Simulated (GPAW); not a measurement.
**Energy-loss spectra of TiSe2 at finite momentum**

What would EELS show for TiSe2 at finite q? The cell comes from an older database entry, whose edges can differ from later determinations, mostly by under a per cent.

Program: GPAW 26.7.0. Level of theory: DFT, PBE, plane-wave PAW (GPAW data sets), scalar-relativistic, RPA, finite momentum transfer. Results are calculated unless marked as measured.

### 1. The structure

The structure is trigonal, space group P-3m1 (No. 164). The conventional cell has a = 3.536 Å, b = 3.536 Å, c = 6.004 Å, α = 90.00°, β = 90.00°, γ = 120.00°. Nearest to Se lie 3 Ti at 2.55 Å. Nearest to Ti lie 6 Se at 2.55 Å. Farther neighbours and most contacts between anions are not listed.

As a file:

```cif
data_structure
_symmetry_space_group_name_H-M 'P-3m1'
_symmetry_Int_Tables_number 164
_cell_length_a 3.5360
_cell_length_b 3.5360
_cell_length_c 6.0040
_cell_angle_alpha 90.000
_cell_angle_beta 90.000
_cell_angle_gamma 120.000
_cell_volume 65.01
loop_
_atom_site_label
_atom_site_type_symbol
_atom_site_symmetry_multiplicity
_atom_site_Wyckoff_symbol
_atom_site_fract_x
_atom_site_fract_y
_atom_site_fract_z
_atom_site_occupancy
Se1 Se 2 d 0.66667 0.33333 0.74480 1
Ti1 Ti 1 a 0.00000 0.00000 0.00000 1
```

### 2. Bands for the response

The response needs many more empty bands than the density does.

This step: DFT, PBE, plane-wave PAW (GPAW data sets), scalar-relativistic, bands at fixed density (GPAW 26.7.0).

nscf.py

```python
from ase.dft.bandgap import bandgap
from gpaw import GPAW, FermiDirac

calc = GPAW('gs.gpw').fixed_density(kpts={'size': (12, 12, 5), 'gamma': True}, nbands=66, convergence={'bands': 60},
                                    occupations=FermiDirac(0.05), txt='nscf.txt')
print('gap (eV)', bandgap(calc, output=None)[0])
print('direct gap (eV)', bandgap(calc, direct=True, output=None)[0])
print('top band over the Fermi level (eV)', min(calc.get_eigenvalues(kpt=k)[59] for k in range(len(calc.get_ibz_k_points()))) - calc.get_fermi_level())
calc.write('full.gpw', mode='all')
```

Run with:

```sh
$ OMP_NUM_THREADS=1 python nscf.py
```

Numbers of over 12 decimals in the logs are rounded to 6 here.

The program printed:

```text
Diagonalizing LCAO Hamiltonian
Converting LCAO to pw mode
convergence criteria:
- Maximum integral of absolute [eigenst]ate change: 4e-08 eV^2 / valence electron
maximum number of iterations: 150

SCF iterations
|iter     |      energy | eigst |  dens |
|iter:   1||             | +3.76 |       |
|iter:   2||             | +2.52 |       |
|iter:   3||             | +1.29 |       |
[...]
|iter:  15||             | -7.05 |       |
|iter:  16||             | -7.37 |       |
|iter:  17||             | -7.64c|       |
SCF steps: 17
  __  _  _
 | _ |_)|_||  |
 |__||  | ||/\| - 26.7.0

Versions:
  Python: 3.12.14
  ASE:    3.29.0
  Numpy:  2.5.5
  Scipy:  1.18.1
  Libxc:  7.0.0

Input parameters:
  mode=PW(ecut=500.0),
  convergence={'bands': 60},
  gpts=array([20, 20, 32]),
  kpts=MonkhorstPack(size=(12, 12, 5), gamma=True),
  maxiter=150,
  nbands=66,
  occupations=Occupations(name='fermi-dirac', width=0.05, fixmagmom=False),
  parallel={},
  xc=XC(name='PBE')

--- standard output ---
gap (eV) 0.0
direct gap (eV) 0.0
top band over the Fermi level (eV) 35.262718
```

The job ended after 3.4 min (1 thread of Arm Neoverse V1, shared host; peak memory 0.32 GiB).

### 3. Loss at finite momentum

The inverse dielectric function at finite momentum is what electrons and inelastic X-rays measure.

This step: DFT, PBE, plane-wave PAW (GPAW data sets), scalar-relativistic, RPA, finite momentum transfer (GPAW 26.7.0).

eels.py

```python
import numpy as np
from gpaw.response.df import DielectricFunction

df = DielectricFunction('full.gpw', frequencies={'type': 'nonlinear', 'domega0': 0.03, 'omega2': 8},
                        ecut=50,
                        eta=0.15,
                        nbands=60,
                        txt='df.txt')
for i, q_c in enumerate([[0.0833333333, 0.0000000000, 0.0000000000], [0.1666666667, 0.0000000000, 0.0000000000], [0.2500000000, 0.0000000000, 0.0000000000], [0.3333333333, 0.0000000000, 0.0000000000], [0.4166666667, 0.0000000000, 0.0000000000]]):
    df.get_eels_spectrum(xc='RPA', q_c=np.array(q_c), filename=f'eels_{i}.csv')
```

Run with:

```sh
$ OMP_NUM_THREADS=1 python eels.py
```

The program printed:

```text
Using integrator: PointIntegrator
NonLinearFrequencyDescriptor(from 0.000 to 99.342 eV, 540 points)
Nonperiodic BCs:  [False False False]
Using integrator: PointIntegrator
NonLinearFrequencyDescriptor(from 0.000 to 99.342 eV, 540 points)
Nonperiodic BCs:  [False False False]
Using integrator: PointIntegrator

Calculating chi0 body with:
    Ground state adapter containing:
    Number of spins: 1
    Number of kpoints: 720
    Number of irreducible kpoints: 81
    Number of completely occupied states: 9
    Number of partially occupied states: 15

    Linear response parametrization:
    q_c: [0.0833333333, 0.0, 0.0]
    Number of frequency points: 540
    Planewave cutoff: 50.0
    Number of bands: 60
    Number of planewaves: 45
    Broadening (eta): 0.15

Integrating chi0 body.

Symmetries of q_c:
    Direct symmetries (Uq -> q): 2
    Indirect symmetries (TUq -> q): 0
In total 2 allowed symmetries.

390 groups of equivalent kpoints. 45.833333% reduction.

Integral kind: spectral function
```

The job ended after 4.4 min (1 thread; peak memory 0.32 GiB).

Numbers from this step:

```
centre of weight of the strongest loss peak in the window : 20.43 eV
```

The momentum lies along (0.87, 0.50, 0.00); shown as far as the bands summed reach, 35 eV; sum at mesh points, not converged in k. Table of loss function −Im 1/ε(q,E) by energy loss; read off at these points:

| energy loss (eV) | q = 0.17 Å⁻¹ | q = 0.34 Å⁻¹ | q = 0.51 Å⁻¹ | q = 0.68 Å⁻¹ | q = 0.85 Å⁻¹ |
| --- | --- | --- | --- | --- | --- |
| 0.0 | 0 | 0 | 0 | 0 | 0 |
| 1.0 | 0.0255 | 0.0220 | 0.0146 | 0.0101 | 0.00844 |
| 2.0 | 0.0703 | 0.0450 | 0.0377 | 0.0346 | 0.0275 |
| 3.0 | 0.0981 | 0.0937 | 0.0725 | 0.0657 | 0.0629 |
| 4.0 | 0.0999 | 0.0960 | 0.0994 | 0.0956 | 0.0880 |
| 5.0 | 0.144 | 0.145 | 0.139 | 0.128 | 0.120 |
| 6.0 | 0.208 | 0.206 | 0.199 | 0.187 | 0.173 |
| 6.8 | 0.447 | 0.370 | 0.307 | 0.256 | 0.240 |
| 7.0 | 0.434 | 0.384 | 0.328 | 0.260 | 0.228 |
| 8.0 | 0.244 | 0.261 | 0.301 | 0.366 | 0.385 |
| 9.0 | 0.228 | 0.227 | 0.225 | 0.205 | 0.207 |
| 10.0 | 0.307 | 0.280 | 0.231 | 0.227 | 0.221 |
| 11.0 | 0.364 | 0.327 | 0.276 | 0.243 | 0.231 |
| 12.0 | 0.449 | 0.420 | 0.363 | 0.319 | 0.273 |
| 13.0 | 0.544 | 0.499 | 0.453 | 0.397 | 0.352 |
| 14.0 | 0.599 | 0.610 | 0.543 | 0.467 | 0.401 |
| 15.0 | 0.716 | 0.649 | 0.645 | 0.594 | 0.538 |
| 16.0 | 0.991 | 0.974 | 0.867 | 0.769 | 0.681 |
| 17.0 | 1.09 | 1.03 | 0.985 | 0.940 | 0.762 |
| 18.0 | 1.47 | 1.41 | 1.28 | 1.11 | 0.901 |
| 19.0 | 2.07 | 1.90 | 1.60 | 1.29 | 1.02 |
| 19.7 | 2.42 | 2.22 | 1.87 | 1.50 | 1.09 |
| 20.0 | 2.56 | 2.17 | 1.95 | 1.56 | 1.13 |
| 21.0 | 2.25 | 2.21 | 1.90 | 1.65 | 1.44 |
| 21.3 | 2.27 | 2.16 | 1.98 | 1.72 | 1.45 |
| 22.0 | 1.79 | 1.84 | 1.84 | 1.83 | 1.56 |
| 22.3 | 1.80 | 1.87 | 1.88 | 1.92 | 1.64 |
| 23.0 | 1.45 | 1.58 | 1.68 | 1.63 | 1.47 |
| 24.0 | 1.18 | 1.24 | 1.37 | 1.50 | 1.63 |
| 25.0 | 0.800 | 0.855 | 0.975 | 1.20 | 1.35 |
| 26.0 | 0.642 | 0.703 | 0.836 | 0.956 | 1.11 |
| 27.0 | 0.471 | 0.533 | 0.610 | 0.735 | 0.898 |
| 28.0 | 0.415 | 0.442 | 0.504 | 0.608 | 0.747 |
| 29.0 | 0.346 | 0.390 | 0.428 | 0.481 | 0.570 |
| 30.0 | 0.296 | 0.313 | 0.345 | 0.369 | 0.428 |
| 31.0 | 0.237 | 0.252 | 0.273 | 0.298 | 0.352 |
| 32.0 | 0.197 | 0.207 | 0.220 | 0.252 | 0.294 |
| 33.0 | 0.178 | 0.182 | 0.180 | 0.193 | 0.219 |
| 34.0 | 0.181 | 0.173 | 0.171 | 0.179 | 0.201 |
| 35.0 | 0.173 | 0.162 | 0.158 | 0.164 | 0.183 |

The loss function −Im 1/ε(q,E) (q = 0.17 Å⁻¹) has its highest peak at 19.9 eV.

### 4. Summary of results

| Item | Value |
| --- | --- |
| centre of weight of the strongest loss peak in the window (loss at finite momentum, q = 0.17 per Å) | 20.4 eV |

**Reading.** At q = 0.17 Å⁻¹ the loss function has distinct maxima near 6.8 eV and 19.9 eV. Loss at finite momentum: the centre of weight of the main loss peak, taken over the points above half height, moves from 20.4 eV at q = 0.17 Å⁻¹ to 21.8 eV at 0.68 Å⁻¹. Heights and fine structure depend on the k-mesh and the broadening typed. The window ends at 35 eV, and stronger loss can lie above it. 

[Machine, clock and banner lines and Python warnings are left out of the logs.]

[Logs are printed without paths, hosts, clocks, repeated set-up lines and the standing remarks that a program may print on its own settings, such as how far it seeks lower states.]

[Hosts, paths, dates, database ids (printed as entryN), source tags and the programs' standing remarks are cut or masked in the printed files.]
